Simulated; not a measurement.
# ZnO (P6_3mc): the host for defect calculations, part 3 of 3

Before any defect goes in: ZnO (P6_3mc) at rest, and how it screens a charge.

Plane-wave PAW DFT, r2SCAN; relaxation of the host's cell and atoms; PAW set soft_1 (the session's first sound run).

So far. Step 3 (Dielectric tensors of the host): The principal values of the electronic dielectric tensor are 5.30, 5.30 and 5.34. The principal values of the static dielectric tensor are 10.11, 10.11 and 10.97.

**8. Defect free supercell at the quarter point**

Level of this step: plane-wave PAW DFT, r2SCAN; single point of the defect-free host, a test of the k-point sampling; PAW set soft_1.

The supercell is run at one point off the zone centre, to see how far that sampling misses the dense mesh.

The input, pristine.sampling_quarter/input.yaml:

```yaml
crystal:
  lattice:
    - [9.7046860791, 0.0, 0.0]
    - [-4.8523430396, 8.4045046803, 0.0]
    - [0.0, 0.0, 10.4244164997]
  atoms:
    - { symbol: Zn, position: [0.2222222222, 0.1111111111, 0.2502087556] }
    - { symbol: Zn, position: [0.1111111111, 0.2222222222, 0.0002087556] }
    - { symbol: O, position: [0.2222222222, 0.1111111111, 0.4399462444] }
    - { symbol: O, position: [0.1111111111, 0.2222222222, 0.1899462443] }
    - { symbol: Zn, position: [0.2222222222, 0.1111111111, 0.7502087556] }
    - { symbol: Zn, position: [0.1111111111, 0.2222222222, 0.5002087556] }
    - { symbol: O, position: [0.2222222222, 0.1111111111, 0.9399462444] }
    - { symbol: O, position: [0.1111111111, 0.2222222222, 0.6899462444] }
    - { symbol: Zn, position: [0.2222222222, 0.4444444444, 0.2502087556] }
    - { symbol: Zn, position: [0.1111111111, 0.5555555556, 0.0002087556] }
    - { symbol: O, position: [0.2222222222, 0.4444444444, 0.4399462444] }
    - { symbol: O, position: [0.1111111111, 0.5555555556, 0.1899462443] }
    - { symbol: Zn, position: [0.2222222222, 0.4444444444, 0.7502087556] }
    - { symbol: Zn, position: [0.1111111111, 0.5555555556, 0.5002087556] }
    - { symbol: O, position: [0.2222222222, 0.4444444444, 0.9399462444] }
    - { symbol: O, position: [0.1111111111, 0.5555555556, 0.6899462444] }
    - { symbol: Zn, position: [0.2222222222, 0.7777777778, 0.2502087556] }
    - { symbol: Zn, position: [0.1111111111, 0.8888888889, 0.0002087556] }
    - { symbol: O, position: [0.2222222222, 0.7777777778, 0.4399462444] }
    - { symbol: O, position: [0.1111111111, 0.8888888889, 0.1899462443] }
    - { symbol: Zn, position: [0.2222222222, 0.7777777778, 0.7502087556] }
    - { symbol: Zn, position: [0.1111111111, 0.8888888889, 0.5002087556] }
    - { symbol: O, position: [0.2222222222, 0.7777777778, 0.9399462444] }
    - { symbol: O, position: [0.1111111111, 0.8888888889, 0.6899462444] }
    - { symbol: Zn, position: [0.5555555556, 0.1111111111, 0.2502087556] }
    - { symbol: Zn, position: [0.4444444444, 0.2222222222, 0.0002087556] }
    - { symbol: O, position: [0.5555555556, 0.1111111111, 0.4399462444] }
    - { symbol: O, position: [0.4444444444, 0.2222222222, 0.1899462443] }
    - { symbol: Zn, position: [0.5555555556, 0.1111111111, 0.7502087556] }
    - { symbol: Zn, position: [0.4444444444, 0.2222222222, 0.5002087556] }
    - { symbol: O, position: [0.5555555556, 0.1111111111, 0.9399462444] }
    - { symbol: O, position: [0.4444444444, 0.2222222222, 0.6899462444] }
    - { symbol: Zn, position: [0.5555555556, 0.4444444444, 0.2502087556] }
    - { symbol: Zn, position: [0.4444444444, 0.5555555556, 0.0002087556] }
    - { symbol: O, position: [0.5555555556, 0.4444444444, 0.4399462444] }
    - { symbol: O, position: [0.4444444444, 0.5555555556, 0.1899462443] }
    - { symbol: Zn, position: [0.5555555556, 0.4444444444, 0.7502087556] }
    - { symbol: Zn, position: [0.4444444444, 0.5555555556, 0.5002087556] }
    - { symbol: O, position: [0.5555555556, 0.4444444444, 0.9399462444] }
    - { symbol: O, position: [0.4444444444, 0.5555555556, 0.6899462444] }
    - { symbol: Zn, position: [0.5555555556, 0.7777777778, 0.2502087556] }
    - { symbol: Zn, position: [0.4444444444, 0.8888888889, 0.0002087556] }
    - { symbol: O, position: [0.5555555556, 0.7777777778, 0.4399462444] }
    - { symbol: O, position: [0.4444444444, 0.8888888889, 0.1899462443] }
    - { symbol: Zn, position: [0.5555555556, 0.7777777778, 0.7502087556] }
    - { symbol: Zn, position: [0.4444444444, 0.8888888889, 0.5002087556] }
    - { symbol: O, position: [0.5555555556, 0.7777777778, 0.9399462444] }
    - { symbol: O, position: [0.4444444444, 0.8888888889, 0.6899462444] }
    - { symbol: Zn, position: [0.8888888889, 0.1111111111, 0.2502087556] }
    - { symbol: Zn, position: [0.7777777778, 0.2222222222, 0.0002087556] }
    - { symbol: O, position: [0.8888888889, 0.1111111111, 0.4399462444] }
    - { symbol: O, position: [0.7777777778, 0.2222222222, 0.1899462443] }
    - { symbol: Zn, position: [0.8888888889, 0.1111111111, 0.7502087556] }
    - { symbol: Zn, position: [0.7777777778, 0.2222222222, 0.5002087556] }
    - { symbol: O, position: [0.8888888889, 0.1111111111, 0.9399462444] }
    - { symbol: O, position: [0.7777777778, 0.2222222222, 0.6899462444] }
    - { symbol: Zn, position: [0.8888888889, 0.4444444444, 0.2502087556] }
    - { symbol: Zn, position: [0.7777777778, 0.5555555556, 0.0002087556] }
    - { symbol: O, position: [0.8888888889, 0.4444444444, 0.4399462444] }
    - { symbol: O, position: [0.7777777778, 0.5555555556, 0.1899462443] }
    - { symbol: Zn, position: [0.8888888889, 0.4444444444, 0.7502087556] }
    - { symbol: Zn, position: [0.7777777778, 0.5555555556, 0.5002087556] }
    - { symbol: O, position: [0.8888888889, 0.4444444444, 0.9399462444] }
    - { symbol: O, position: [0.7777777778, 0.5555555556, 0.6899462444] }
    - { symbol: Zn, position: [0.8888888889, 0.7777777778, 0.2502087556] }
    - { symbol: Zn, position: [0.7777777778, 0.8888888889, 0.0002087556] }
    - { symbol: O, position: [0.8888888889, 0.7777777778, 0.4399462444] }
    - { symbol: O, position: [0.7777777778, 0.8888888889, 0.1899462443] }
    - { symbol: Zn, position: [0.8888888889, 0.7777777778, 0.7502087556] }
    - { symbol: Zn, position: [0.7777777778, 0.8888888889, 0.5002087556] }
    - { symbol: O, position: [0.8888888889, 0.7777777778, 0.9399462444] }
    - { symbol: O, position: [0.7777777778, 0.8888888889, 0.6899462444] }
basis:
  ecutwfc: 500
  xc_grid: 2
hamiltonian:
  xc: r2scan
  pseudopotentials: { kind: paw, paw: { folder: soft_1 } }
kpoints:
  mp_grid: { grid: [1, 1, 1], shift: [0.25, 0.25, 0.25] }
scf:
  occupations: { method: fermi_dirac, width: 0.01 }
  max_iter: 100
  lower_state_search: "off"
checkpoint:
  write: "../pristine.sampling_quarter.run"
  compress: false
  write_wavefunctions: false
  write_every: 100000
```

Command:

```
$ dft run input.yaml --threads 32 --pin off --max-ram 84787MiB --backend cuda --events-out ev --progress --plain --runs-dir out --max-vram 78GiB
```

Numbers of over 12 decimals in the logs are rounded to 6 here.

The program printed:

```text
[...]
GPU FFT provider: cuFFT
GPU libraries: cuBLAS 13.8.1, cuFFT 12.4.0, cuSOLVER 12.3.2
[...]
Crystal: 72 atoms, lattice volume = 850.248 Å³
Basis set: ecut = 500 eV, 21561 PW (Γ), exchange–correlation on 144×144×160 points (8 copies of the dense FFT grid, shifted against one another)
Bands: 396, of which v1, the nominal top of the filled ones, is band 324 counted from 1 (323 counted from 0)
Symmetry: 36 space group operations
k-points: 1
[...]
GPU buffer pool allocated for 414720 grid points (all kernels)
[...]
SCF iter   1: F=-140185.547005 eV  HF=-140235.937739 eV  |Δ(HF+E_count)|=         —  Δρ=1.24e-1  dr2=6.87e1  dr2_τ=1.53e0  Hψ=1690
[...]
SCF iter  10: F=-140218.126219 eV  HF=-140218.126219 eV  |Δ(HF+E_count)|=   6.78e-9  Δρ=1.64e-6  dr2=2.57e-8  dr2_τ=1.24e-9  Hψ=991
SCF 1 converged in 10 iterations: F = -140218.126219 eV  dr2 = 2.57e-8
[...]
SCF converged after 10 iterations
Free energy (F): -140218.126219 eV
[...]
Internal energy: -140218.126219 eV  (E = F + TS)
E sigma→0 (E₀):  -140218.126219 eV
Fermi energy:    8.111508 eV
[...]
```

Run time: 1.5 s. Hardware: 1 × NVIDIA GB200 with 32 threads of Arm Neoverse V2, shared host; peak memory 1.3 GiB; 3.1 s of CPU time.

**9. Outcome**

```json
{
  "primitive cell vectors, lengths": "3.235, 3.235, 5.212 Å",
  "electronic dielectric constant": "principal values (5.30, 5.30, 5.34)",
  "static dielectric constant": "principal values (10.11, 10.11, 10.97)",
  "gap on the k-mesh of the response run (PBEsol)": "0.70 eV",
  "supercell relaxed in its symmetry less the displaced and relaxed one": "0.000 eV",
  "energy an atom at the zone centre alone less that on the dense mesh": "0.028 eV",
  "energy an atom at one point at (¼, ¼, ¼) less that on the dense mesh": "-0.008 eV"
}
```

Step 5: The energy fell by 1.525 eV from the randomly displaced start; the atoms end within 0.005 Å of the sites as typed, once the mean shift is taken out. The displaced cell ends within 0.01 eV of the symmetric one relaxed in its symmetry, so no lower structure shows in this supercell. The k-mesh can miss the band edges, so this gap is an upper bound at this level. All at zero temperature.

[Logs are printed without paths, hosts, clocks, repeated set-up lines and the standing remarks that a program may print on its own settings, such as how far it seeks lower states.]

[Hosts, paths, dates, database ids (printed as entryN), source tags and the programs' standing remarks are cut or masked in the printed files.]

[Runs of the host that timed out are not shown.]

[For some hosts the program warned that the k-mesh of the response run may be too coarse for force constants and the static dielectric constant; such warnings are not always shown.]

[The program warned that the k-mesh of a response run behind this text may be too coarse: force constants, and the static dielectric constant and all else formed from them, are not shown converged.]
